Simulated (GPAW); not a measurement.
## Second-order optical response of GaAs

Aim: the second-order susceptibility of GaAs, which has no centre of inversion.

Calculated with GPAW 26.7.0; DFT, LDA, plane-wave PAW (GPAW data sets), scalar-relativistic, independent-particle second-harmonic generation.

Most raw output is cut from this account.

### 1. Starting point

It takes space group F-43m (No. 216, cubic). The conventional cell has a = 5.654 Å, b = 5.654 Å, c = 5.654 Å, α = 90.00°, β = 90.00°, γ = 90.00°. As has 4 Ga at 2.45 Å nearest. Ga has 4 As at 2.45 Å nearest. Farther neighbours are not listed.

### 2. Ground state

First the ground state: is it a metal or has it a gap?

This step: DFT, LDA, plane-wave PAW (GPAW data sets), scalar-relativistic, ground state (GPAW 26.7.0).

gs.py reads:

```python
from ase import Atoms
from ase.dft.bandgap import bandgap
from gpaw import GPAW, PW, FermiDirac

atoms = Atoms(['As', 'Ga'],
              cell=[[0.000000000000, 2.826850000000, 2.826850000000],
                    [2.826850000000, 0.000000000000, 2.826850000000],
                    [2.826850000000, 2.826850000000, 0.000000000000]],
              scaled_positions=[[0.750000000000, 0.750000000000, 0.750000000000],
                                [0.000000000000, 0.000000000000, 0.000000000000]],
              pbc=[True, True, True])
atoms.calc = GPAW(mode=PW(500), xc='LDA', kpts={'size': (7, 7, 7), 'gamma': True},
                  occupations=FermiDirac(0.05), maxiter=150, txt='gs.txt')
print('energy (eV)', atoms.get_potential_energy())
print('Fermi level (eV)', atoms.calc.get_fermi_level())
print('valence electrons', atoms.calc.get_number_of_electrons())
print('gap (eV)', bandgap(atoms.calc, output=None)[0])
print('direct gap (eV)', bandgap(atoms.calc, direct=True, output=None)[0])
atoms.calc.write('gs.gpw')
```

Launch:

```sh
$ OMP_NUM_THREADS=1 python gs.py
```

It took 3.6 s on 1 thread of Arm Neoverse V2, shared host; peak memory 0.13 GiB.

Read-outs, printed or worked out from the files:

- energy: -9.603 eV
- Fermi energy: 4.823 eV
- gap on the k-mesh: 0.3613 eV
- direct gap on the mesh: 0.3613 eV
- electrons: 8

There is a gap, 0.36 eV on this mesh (points off the mesh can give less).

### 3. Momentum matrix elements

Second-order sums need momentum matrix elements between all pairs of bands on a mesh that isn't folded by the point group.

This step: DFT, LDA, plane-wave PAW (GPAW data sets), scalar-relativistic, bands at fixed density, momentum matrix elements (GPAW 26.7.0).

nlo.py reads:

```python
from ase.dft.bandgap import bandgap
from gpaw import GPAW, FermiDirac
from gpaw.nlopt.matrixel import make_nlodata

calc = GPAW('gs.gpw').fixed_density(kpts={'size': (10, 10, 10), 'gamma': False}, nbands=20, convergence={'bands': 14},
                                    occupations=FermiDirac(0.001), symmetry={'point_group': False, 'time_reversal': True}, txt='nlo.txt')
print('gap (eV)', bandgap(calc, output=None)[0])
print('direct gap (eV)', bandgap(calc, direct=True, output=None)[0])
print('top band over the Fermi level (eV)', min(calc.get_eigenvalues(kpt=k)[13] for k in range(len(calc.get_ibz_k_points()))) - calc.get_fermi_level())
calc.write('nlo.gpw', mode='all')
make_nlodata('nlo.gpw', ni=0, nf=14).write('mml.npz')
```

Launch:

```sh
$ OMP_NUM_THREADS=1 python nlo.py
```

Run time: 2.2 min. Hardware: 1 thread; peak memory 0.49 GiB.

This step gave:

| Quantity | Value |
| --- | --- |
| direct gap on the mesh | 0.9617 eV |

### 4. Second-harmonic generation

χ(2) couples two photons to one and vanishes in a crystal with a centre of inversion.

This step: DFT, LDA, plane-wave PAW (GPAW data sets), scalar-relativistic, independent-particle second-harmonic generation (GPAW 26.7.0).

shg.py reads:

```python
import numpy as np
from gpaw.mpi import world
from gpaw.nlopt.basic import NLOData
from gpaw.nlopt.shg import get_shg

nlodata = NLOData.load('mml.npz', comm=world)
w = np.linspace(0.05, 6, 121)
for pol in ['xyz']:
    x = get_shg(nlodata, freqs=w, eta=0.1, pol=pol, eshift=0, gauge='lg', out_name=f'shg_{pol}.npy')
    np.savetxt(f'shg_{pol}.txt', np.c_[w, x[1].real * 1e12, x[1].imag * 1e12], fmt='%.5g', header='eV, Re and Im chi(2) in pm/V')
```

Launch:

```sh
$ OMP_NUM_THREADS=1 python shg.py
```

The job ended after 6.4 s (1 thread; peak memory 0.1 GiB).

This step gave:

| Item | Value |
| --- | --- |
| largest chi(2) component at low energy | 579.8 pm/V |
| largest chi(2) at a resonance | 1095 pm/V |

Sum at mesh points, not converged in k. The |χ(2)(−2ω;ω,ω)|, xyz by pump photon energy:

```
pump photon energy (eV)  |χ(2)(−2ω;ω,ω)|, xyz (pm/V)
                   0.25                          702
                   0.50                          979
                   0.75                          262
                   1.00                          361
                   1.25                          731
                   1.50                          666
                   1.75                          543
                   2.00                          507
                   2.25                          363
                   2.50                          279
                   2.75                          279
                   3.00                          127
                   3.25                          177
                   3.50                         57.2
                   3.75                          148
                   4.00                          189
                   4.25                          176
                   4.50                          117
                   4.75                         52.1
                   5.00                         45.8
                   5.25                         15.8
                   5.50                         27.3
                   5.75                         37.1
                   6.00                         16.2
```

### 5. Shift current

The shift current is the intrinsic part of the bulk photovoltaic effect.

This step: DFT, LDA, plane-wave PAW (GPAW data sets), scalar-relativistic, independent-particle shift current (GPAW 26.7.0).

shift.py reads:

```python
import numpy as np
from gpaw.mpi import world
from gpaw.nlopt.basic import NLOData
from gpaw.nlopt.shift import get_shift

nlodata = NLOData.load('mml.npz', comm=world)
w = np.linspace(0.0, 8, 121)
for pol in ['xyz']:
    x = get_shift(nlodata, freqs=w, eta=0.2, pol=pol, eshift=0, Etol=0.01, out_name=f'shift_{pol}.npy')
    np.savetxt(f'shift_{pol}.txt', np.c_[w, x[1].real * 1e6], fmt='%.5g', header='eV, sigma in uA/V^2')
```

Launch:

```sh
$ OMP_NUM_THREADS=1 python shift.py
```

The job ended after 1.1 s (1 thread; peak memory 0.1 GiB).

Numbers from this step:

| Property | Result |
| --- | --- |
| largest shift conductivity in size | 50.25 uA/V² |

Sum at mesh points, not converged in k. Table of shift-current conductivity, xyz by photon energy:

```
photon energy (eV)  shift-current conductivity, xyz (uA/V²)
              0.00                                        0
              0.25                                    0.649
              0.50                                     1.70
              0.75                                     4.61
              1.00                                     9.05
              1.25                                     5.60
              1.50                                     7.83
              1.75                                     17.1
              2.00                                     18.7
              2.25                                     21.5
              2.50                                     26.5
              2.75                                     22.6
              3.00                                     18.2
              3.25                                     6.23
              3.50                                     29.5
              3.75                                     41.3
              4.00                                     47.8
              4.25                                     48.2
              4.50                                     42.2
              4.75                                     33.5
              5.00                                     25.9
              5.25                                     21.9
              5.50                                     19.8
              5.75                                     18.5
              6.00                                     18.6
              6.25                                     15.3
              6.50                                     11.9
              6.75                                     10.8
              7.00                                     8.96
              7.25                                     8.90
              7.50                                     7.28
              7.75                                     6.04
              8.00                                     6.22
```

### 6. Scissors in SHG of 1 eV

A scissors shift moves all empty bands up rigidly, as a cheap stand-in for the quasiparticle correction.

This step: DFT, LDA, plane-wave PAW (GPAW data sets), scalar-relativistic, independent-particle second-harmonic generation (GPAW 26.7.0).

shg.py reads:

```python
import numpy as np
from gpaw.mpi import world
from gpaw.nlopt.basic import NLOData
from gpaw.nlopt.shg import get_shg

nlodata = NLOData.load('mml.npz', comm=world)
w = np.linspace(0.05, 6, 121)
for pol in ['xyz']:
    x = get_shg(nlodata, freqs=w, eta=0.1, pol=pol, eshift=1, gauge='lg', out_name=f'shg_{pol}.npy')
    np.savetxt(f'shg_{pol}.txt', np.c_[w, x[1].real * 1e12, x[1].imag * 1e12], fmt='%.5g', header='eV, Re and Im chi(2) in pm/V')
```

Launch:

```sh
$ OMP_NUM_THREADS=1 python shg.py
```

Elapsed: 6.5 s, on 1 thread; peak memory 0.1 GiB.

Read-outs, printed or worked out from the files:

- largest chi(2) component at low energy: 197.9 pm/V
- largest chi(2) at a resonance: 537.6 pm/V

Table of |χ(2)(−2ω;ω,ω)|, xyz by pump photon energy:

pump photon energy (eV), |χ(2)(−2ω;ω,ω)|, xyz (pm/V) and a bar:
```
      0.2        203 ############
      0.4        224 #############
      0.6        270 ################
      0.8        385 #######################
      1.0        471 ############################
      1.2        236 ##############
      1.4        489 #############################
      1.6        432 ##########################
      1.8        498 ##############################
      2.0        266 ###############
      2.2        404 ########################
      2.4        442 ##########################
      2.6        452 ###########################
      2.8        169 #########
      3.0        461 ############################
      3.2        393 #######################
      3.4        184 ##########
      3.6         98 #####
      3.8         58 ##
      4.0         91 #####
      4.2         97 #####
      4.4         95 #####
      4.6        100 #####
      4.8        254 ###############
      5.0        201 ###########
      5.2         80 ####
      5.4         89 ####
      5.6         50 ##
      5.8         19 
      6.0         36 #
```

The low-energy χ(2) xyz goes from 580 to 198 pm/V, at about the same cost with the bands' step included (this step alone took 6.5 s, against 6.4 s).

### 7. Outcome

```yaml
largest_chi_2_component_at_low_energy_second_harmonic_generation_xyz: 580 pm/V
largest_shift_conductivity_in_size_shift_current: 50.3 uA/V²
largest_chi_2_component_at_low_energy_scissors_in_shg_of_1_ev_xyz: 198 pm/V
```

What this shows: χ(2) at low energy, read on the largest component that both runs hold, moves in “scissors in SHG of 1 eV” (-66 %). The largest component at low energy is 580 pm/V; the highest resonance of the components run reaches 1095 pm/V on the program's fine grid, a height that hangs on mesh and broadening. Heights and fine structure depend on the k-mesh and the broadening typed. These are independent-particle sums without local fields or excitons; the scissors shift is typed, and χ(2) falls as the gap grows.

[Machine, clock and banner lines and Python warnings are left out of the logs.]

[Logs are printed without paths, hosts, clocks, repeated set-up lines and the standing remarks that a program may print on its own settings, such as how far it seeks lower states.]

[Hosts, paths, dates, database ids (printed as entryN), source tags and the programs' standing remarks are cut or masked in the printed files.]
